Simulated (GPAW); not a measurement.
## Cost against accuracy in the optics of Se

Aim: to see which settings the spectrum of Se depends on, and what each costs.

Main program and level: GPAW 26.7.0; DFT, LDA, plane-wave PAW (GPAW data sets), scalar-relativistic, RPA, optical limit.

### Step 1. Starting point

Symmetry: P3_121, No. 152, trigonal system. Conventional cell: a = 4.366 Å, b = 4.366 Å, c = 4.954 Å, α = 90.00°, β = 90.00°, γ = 120.00°. Nearest to Se lie 2 Se at 2.37 Å.

As a file:

```cif
data_structure
_symmetry_space_group_name_H-M 'P 1'
_symmetry_Int_Tables_number 1
_cell_length_a 4.3662
_cell_length_b 4.3662
_cell_length_c 4.9536
_cell_angle_alpha 90.000
_cell_angle_beta 90.000
_cell_angle_gamma 120.000
_cell_volume 81.78
loop_
_atom_site_label
_atom_site_type_symbol
_atom_site_fract_x
_atom_site_fract_y
_atom_site_fract_z
_atom_site_occupancy
Se1 Se 0.77460 0.77460 0.00000 1
Se2 Se 0.00000 0.22540 0.66667 1
Se3 Se 0.22540 0.00000 0.33333 1
```

### Step 2. Ground state

First the ground state: is it a metal or has it a gap?

This step: DFT, LDA, plane-wave PAW (GPAW data sets), scalar-relativistic, ground state (GPAW 26.7.0).

Contents of gs.py:

```python
from ase import Atoms
from ase.dft.bandgap import bandgap
from gpaw import GPAW, PW, FermiDirac

atoms = Atoms(['Se', 'Se', 'Se'],
              cell=[[4.36620000, 0.00000000, 0.00000000],
                    [-2.18310000, 3.78124012, 0.00000000],
                    [0.00000000, 0.00000000, 4.95360000]],
              scaled_positions=[[0.77460000, 0.77460000, 0.00000000],
                                [0.00000000, 0.22540000, 0.66666667],
                                [0.22540000, 0.00000000, 0.33333333]],
              pbc=[True, True, True])
atoms.calc = GPAW(mode=PW(500), xc='LDA', kpts={'size': (6, 6, 5), 'gamma': True},
                  occupations=FermiDirac(0.05), maxiter=150, txt='gs.txt')
print('energy (eV)', atoms.get_potential_energy())
print('Fermi level (eV)', atoms.calc.get_fermi_level())
print('valence electrons', atoms.calc.get_number_of_electrons())
print('gap (eV)', bandgap(atoms.calc, output=None)[0])
print('direct gap (eV)', bandgap(atoms.calc, direct=True, output=None)[0])
atoms.calc.write('gs.gpw')
```

The run is started by

```sh
$ OMP_NUM_THREADS=1 python gs.py
```

Numbers of over 12 decimals in the logs are rounded to 6 here.

Output:

```text
__  _  _
 | _ |_)|_||  |
 |__||  | ||/\| - 26.7.0

Versions:
  Python: 3.12.14
  ASE:    3.29.0
  Numpy:  2.5.5
  Scipy:  1.18.1
  Libxc:  7.0.0

Input parameters:
  mode=PW(ecut=500.0),
  kpts=MonkhorstPack(size=(6, 6, 5), gamma=True),
  maxiter=150,
  occupations=Occupations(name='fermi-dirac', width=0.05, fixmagmom=False),
  xc=XC(name='LDA')

Diagonalizing LCAO Hamiltonian
Converting LCAO to pw mode

       Se

[...]
|         10 |         5.983 |     0.000 |
|         11 |         6.280 |     0.000 |

Gap: 1.180 eV
Transition (v -> c):
  (s=0, k=75, n=8, [0.33, 0.50, 0.40]) -> (s=0, k=2, n=9, [0.00, 0.00, 0.40])
Direct/indirect transitions are different
Direct gap: 1.406 eV
Transition at: (s=0, k=70, n=8, [0.33, 0.33, 0.40])

--- standard output ---
energy (eV) -12.306692
Fermi level (eV) 4.723823
valence electrons 18.0
gap (eV) 1.180062
direct gap (eV) 1.406405
[key lines of the parts left out:]
Converged in 10 steps
Free energy:     -12.306693
dipole moment: (-8.062290, -13.964295, -18.293875)  # |e|*Ang
```

Elapsed: 31 s, on 1 thread of Arm Neoverse V2, shared host; peak memory 0.2 GiB.

Numbers from this step:

| Quantity | Value |
| --- | --- |
| energy | -12.31 eV |
| Fermi energy | 4.724 eV |
| gap on the k-mesh | 1.180 eV |
| direct gap on the mesh | 1.406 eV |
| electrons | 18 |

There is a gap, 1.18 eV on this mesh (points off the mesh can give less), so no carriers' term is needed.

### Step 3. Bands for the response

At the fixed density, many empty bands are solved on the mesh of the response, since the spectrum sums over them.

This step: DFT, LDA, plane-wave PAW (GPAW data sets), scalar-relativistic, bands at fixed density (GPAW 26.7.0).

Contents of nscf.py:

```python
from ase.dft.bandgap import bandgap
from gpaw import GPAW, FermiDirac

calc = GPAW('gs.gpw').fixed_density(kpts={'size': (12, 12, 12), 'gamma': True}, nbands=31, convergence={'bands': 25},
                                    occupations=FermiDirac(0.001), txt='nscf.txt')
print('gap (eV)', bandgap(calc, output=None)[0])
print('direct gap (eV)', bandgap(calc, direct=True, output=None)[0])
calc.write('full.gpw', mode='all')
```

The run is started by

```sh
$ OMP_NUM_THREADS=1 python nscf.py
```

Output:

```text
Diagonalizing LCAO Hamiltonian
Converting LCAO to pw mode
convergence criteria:
- Maximum integral of absolute [eigenst]ate change: 4e-08 eV^2 / valence electron
maximum number of iterations: 150

SCF iterations
|iter     |      energy | eigst |  dens |
|iter:   1||             | +2.46 |       |
|iter:   2||             | +1.14 |       |
|iter:   3||             | -0.69 |       |
[...]
|iter:   7||             | -6.09 |       |
|iter:   8||             | -7.05 |       |
|iter:   9||             | -7.76c|       |
SCF steps: 9
  __  _  _
 | _ |_)|_||  |
 |__||  | ||/\| - 26.7.0

Versions:
  Python: 3.12.14
  ASE:    3.29.0
  Numpy:  2.5.5
  Scipy:  1.18.1
  Libxc:  7.0.0

Input parameters:
  mode=PW(ecut=500.0),
  convergence={'bands': 25},
  gpts=array([24, 24, 27]),
  kpts=MonkhorstPack(size=(12, 12, 12), gamma=True),
  maxiter=150,
  nbands=31,
  occupations=Occupations(name='fermi-dirac', width=0.001, fixmagmom=False),
  parallel={},
  xc=XC(name='LDA')

--- standard output ---
gap (eV) 0.906651
direct gap (eV) 1.123737
```

Run time: 11 min. Hardware: 1 thread; peak memory 1.4 GiB.

Numbers from this step:

* gap on the k-mesh: 0.9067 eV
* direct gap on the mesh: 1.124 eV

### Step 4. Dielectric function, RPA

Transitions between filled and empty bands, summed over the zone, give the optical response, so mesh, band count and broadening shape it.

The induced potential is part of this response.

This step: DFT, LDA, plane-wave PAW (GPAW data sets), scalar-relativistic, RPA, optical limit (GPAW 26.7.0).

Contents of df.py:

```python
from gpaw.response.df import DielectricFunction

df = DielectricFunction('full.gpw', frequencies={'type': 'nonlinear', 'domega0': 0.03, 'omega2': 8},
                        ecut=80,
                        eta=0.1,
                        nbands=25,
                        txt='df.txt')
for direction in ['x', 'z']:
    df.get_dielectric_function(xc='RPA', direction=direction, filename=f'df_{direction}.csv')
```

The run is started by

```sh
$ OMP_NUM_THREADS=1 python df.py
```

Output:

```text
Using integrator: PointIntegrator
NonLinearFrequencyDescriptor(from 0.000 to 34.796 eV, 415 points)
Nonperiodic BCs:  [False False False]
Using integrator: PointIntegrator
NonLinearFrequencyDescriptor(from 0.000 to 34.796 eV, 415 points)
Nonperiodic BCs:  [False False False]

Calculating chi0 body with:
    Ground state adapter containing:
    Number of spins: 1
    Number of kpoints: 1728
    Number of irreducible kpoints: 868
    Number of completely occupied states: 9
    Number of partially occupied states: 9

    Linear response parametrization:
    q_c: [0.0, 0.0, 0.0]
[...]
Calculating chi0 optical extensions with:
    Ground state adapter containing:
    Number of spins: 1
    Number of kpoints: 1728
    Number of irreducible kpoints: 868
    Number of completely occupied states: 9
    Number of partially occupied states: 9

    Linear response parametrization:
    Number of frequency points: 415
    Planewave cutoff: 80.0
    Number of bands: 25
    Number of planewaves: 145
    Broadening (eta): 0.1
Integrating chi0 head and wings.

Symmetries of q_c:
    Direct symmetries (Uq -> q): 1
    Indirect symmetries (TUq -> q): 1
In total 2 allowed symmetries.

868 groups of equivalent kpoints. 49.768519% reduction.

Integral kind: spectral function wings
```

The job ended after 93 s (1 thread; peak memory 0.72 GiB).

This step gave:

```
electronic dielectric constant ε∞, mean over x, y and z (by symmetry where fewer were run) : 11.11
```

Sum at mesh points, not converged in k; values under the direct gap are tails of Lorentzian lines. The Im ε by photon energy; read off at these points:

```tsv
photon energy (eV)	E ∥ x	E ∥ z
0.00	0	0
0.50	0.162	0.212
1.00	0.870	0.728
1.50	4.90	6.41
2.00	5.35	8.66
2.50	10.7	21.1
2.86	12.7	27.7
2.90	12.8	27.6
3.00	12.3	26.1
3.50	9.29	15.8
4.00	6.33	8.09
4.50	3.48	4.84
5.00	2.42	3.62
5.50	2.13	3.81
6.00	1.58	3.68
6.50	1.75	5.32
7.00	1.84	5.12
7.50	2.20	7.23
8.00	2.93	5.87
8.50	2.89	4.58
9.00	2.88	3.55
9.50	3.86	1.97
9.75	4.01	1.44
10.00	3.74	1.36
10.50	3.27	1.55
11.00	3.31	1.50
11.50	3.04	1.22
12.00	2.57	1.06
12.50	2.42	0.929
13.00	2.03	0.849
```

### Step 5. Long-range kernel, α = 0.2 with scissors of 1.5 eV

A model kernel that shifts strength to the edge, as excitons do.

This step: DFT, LDA, plane-wave PAW (GPAW data sets), scalar-relativistic, linear-response TDDFT with the long-range kernel, α = 0.2, optical limit (GPAW 26.7.0).

Contents of df.py:

```python
from gpaw.response.df import DielectricFunction

df = DielectricFunction('full.gpw', frequencies={'type': 'nonlinear', 'domega0': 0.03, 'omega2': 8},
                        ecut=80,
                        eta=0.1,
                        nbands=25,
                        eshift=1.5,
                        txt='df.txt')
for direction in ['x']:
    df.get_dielectric_function(xc='LR0.2', direction=direction, filename=f'df_{direction}.csv')
```

The run is started by

```sh
$ OMP_NUM_THREADS=1 python df.py
```

Output:

```text
Using integrator: PointIntegrator
NonLinearFrequencyDescriptor(from 0.000 to 34.796 eV, 415 points)
Nonperiodic BCs:  [False False False]
Using integrator: PointIntegrator
NonLinearFrequencyDescriptor(from 0.000 to 34.796 eV, 415 points)
Nonperiodic BCs:  [False False False]

Calculating chi0 body with:
    Ground state adapter containing:
    Number of spins: 1
    Number of kpoints: 1728
    Number of irreducible kpoints: 868
    Number of completely occupied states: 9
    Number of partially occupied states: 9

    Linear response parametrization:
    q_c: [0.0, 0.0, 0.0]
[...]
Calculating chi0 optical extensions with:
    Ground state adapter containing:
    Number of spins: 1
    Number of kpoints: 1728
    Number of irreducible kpoints: 868
    Number of completely occupied states: 9
    Number of partially occupied states: 9

    Linear response parametrization:
    Number of frequency points: 415
    Planewave cutoff: 80.0
    Number of bands: 25
    Number of planewaves: 145
    Broadening (eta): 0.1
Integrating chi0 head and wings.

Symmetries of q_c:
    Direct symmetries (Uq -> q): 1
    Indirect symmetries (TUq -> q): 1
In total 2 allowed symmetries.

868 groups of equivalent kpoints. 49.768519% reduction.

Integral kind: spectral function wings
```

Run time: 91 s. Hardware: 1 thread; peak memory 0.72 GiB.

This step gave:

```
electronic dielectric constant ε∞ along x : 7.446
main peak of Im epsilon, first axis       : 4.107 eV
```

The runs together. Im ε against photon energy; read off at these points:

```tsv
photon energy (eV)	base run	long-range kernel, α = 0.2 with scissors of 1.5 eV
0.00	0	0
0.50	0.162	0.0344
1.00	0.870	0.0777
1.50	4.90	0.147
2.00	5.35	0.305
2.50	10.7	1.28
2.90	12.8	5.95
3.00	12.3	6.88
3.50	9.29	7.24
4.00	6.33	14.1
4.11	5.46	15.1
4.50	3.48	12.5
5.00	2.42	8.72
5.50	2.13	5.75
6.00	1.58	3.23
6.50	1.75	2.37
7.00	1.84	2.10
7.50	2.20	1.61
8.00	2.93	1.82
8.50	2.89	1.93
9.00	2.88	2.34
9.50	3.86	3.08
9.75	4.01	3.08
10.00	3.74	3.00
10.50	3.27	3.01
11.00	3.31	3.99
11.50	3.04	3.84
12.00	2.57	3.34
12.50	2.42	3.32
13.00	2.03	3.01
```

ε∞ along x goes from 9.50 to 7.45, at about the same cost with the bands' step included (this step alone took 91 s, against 93 s). Kernel and scissors change together here, so their effects are mixed. The two runs hold different numbers of directions, so their times don't compare closely.

### Step 6. Bootstrap kernel with scissors of 0.5 eV

The bootstrap kernel takes its long-range strength from the dielectric function itself, with no typed parameter.

This step: DFT, LDA, plane-wave PAW (GPAW data sets), scalar-relativistic, linear-response TDDFT with the bootstrap kernel, optical limit (GPAW 26.7.0).

Contents of df.py:

```python
from gpaw.response.df import DielectricFunction

df = DielectricFunction('full.gpw', frequencies={'type': 'nonlinear', 'domega0': 0.03, 'omega2': 8},
                        ecut=80,
                        eta=0.1,
                        nbands=25,
                        eshift=0.5,
                        txt='df.txt')
for direction in ['x']:
    df.get_dielectric_function(xc='Bootstrap', direction=direction, filename=f'df_{direction}.csv')
```

The run is started by

```sh
$ OMP_NUM_THREADS=1 python df.py
```

Output:

```text
Using integrator: PointIntegrator
NonLinearFrequencyDescriptor(from 0.000 to 34.796 eV, 415 points)
Nonperiodic BCs:  [False False False]
Using integrator: PointIntegrator
NonLinearFrequencyDescriptor(from 0.000 to 34.796 eV, 415 points)
Nonperiodic BCs:  [False False False]

Calculating chi0 body with:
    Ground state adapter containing:
    Number of spins: 1
    Number of kpoints: 1728
    Number of irreducible kpoints: 868
    Number of completely occupied states: 9
    Number of partially occupied states: 9

    Linear response parametrization:
    q_c: [0.0, 0.0, 0.0]
[...]
Calculating chi0 optical extensions with:
    Ground state adapter containing:
    Number of spins: 1
    Number of kpoints: 1728
    Number of irreducible kpoints: 868
    Number of completely occupied states: 9
    Number of partially occupied states: 9

    Linear response parametrization:
    Number of frequency points: 415
    Planewave cutoff: 80.0
    Number of bands: 25
    Number of planewaves: 145
    Broadening (eta): 0.1
Integrating chi0 head and wings.

Symmetries of q_c:
    Direct symmetries (Uq -> q): 1
    Indirect symmetries (TUq -> q): 1
In total 2 allowed symmetries.

868 groups of equivalent kpoints. 49.768519% reduction.

Integral kind: spectral function wings
```

The job ended after 91 s (1 thread; peak memory 0.72 GiB).

Read-outs, printed or worked out from the files:

```
electronic dielectric constant ε∞ along x : 9.055
main peak of Im epsilon, first axis       : 3.118 eV
```

The runs together. The Im ε by photon energy; read off at these points:

```tsv
photon energy (eV)	base run	bootstrap kernel with scissors of 0.5 eV
0.00	0	0
0.50	0.162	0.0914
1.00	0.870	0.255
1.50	4.90	1.18
2.00	5.35	6.43
2.50	10.7	6.80
2.90	12.8	12.4
3.00	12.3	13.4
3.10	11.2	14.5
3.50	9.29	12.6
4.00	6.33	8.90
4.50	3.48	5.89
5.00	2.42	3.28
5.50	2.13	2.38
6.00	1.58	2.10
6.50	1.75	1.60
7.00	1.84	1.80
7.50	2.20	1.90
8.00	2.93	2.30
8.50	2.89	3.04
9.00	2.88	2.97
9.50	3.86	2.99
9.75	4.01	3.60
10.00	3.74	3.96
10.50	3.27	3.77
11.00	3.31	3.29
11.50	3.04	3.28
12.00	2.57	2.98
12.50	2.42	2.52
13.00	2.03	2.37
```

ε∞ along x goes from 9.50 to 9.05, at about the same cost with the bands' step included (this step alone took 91 s, against 93 s). Kernel and scissors change together here, so their effects are mixed. The two runs hold different numbers of directions, so their times don't compare closely.

(Part 1 of 2 ends here.)

[Machine, clock and banner lines and Python warnings are left out of the logs.]

[Logs are printed without paths, hosts, clocks, repeated set-up lines and the standing remarks that a program may print on its own settings, such as how far it seeks lower states.]

[Hosts, paths, dates, database ids (printed as entryN), source tags and the programs' standing remarks are cut or masked in the printed files.]
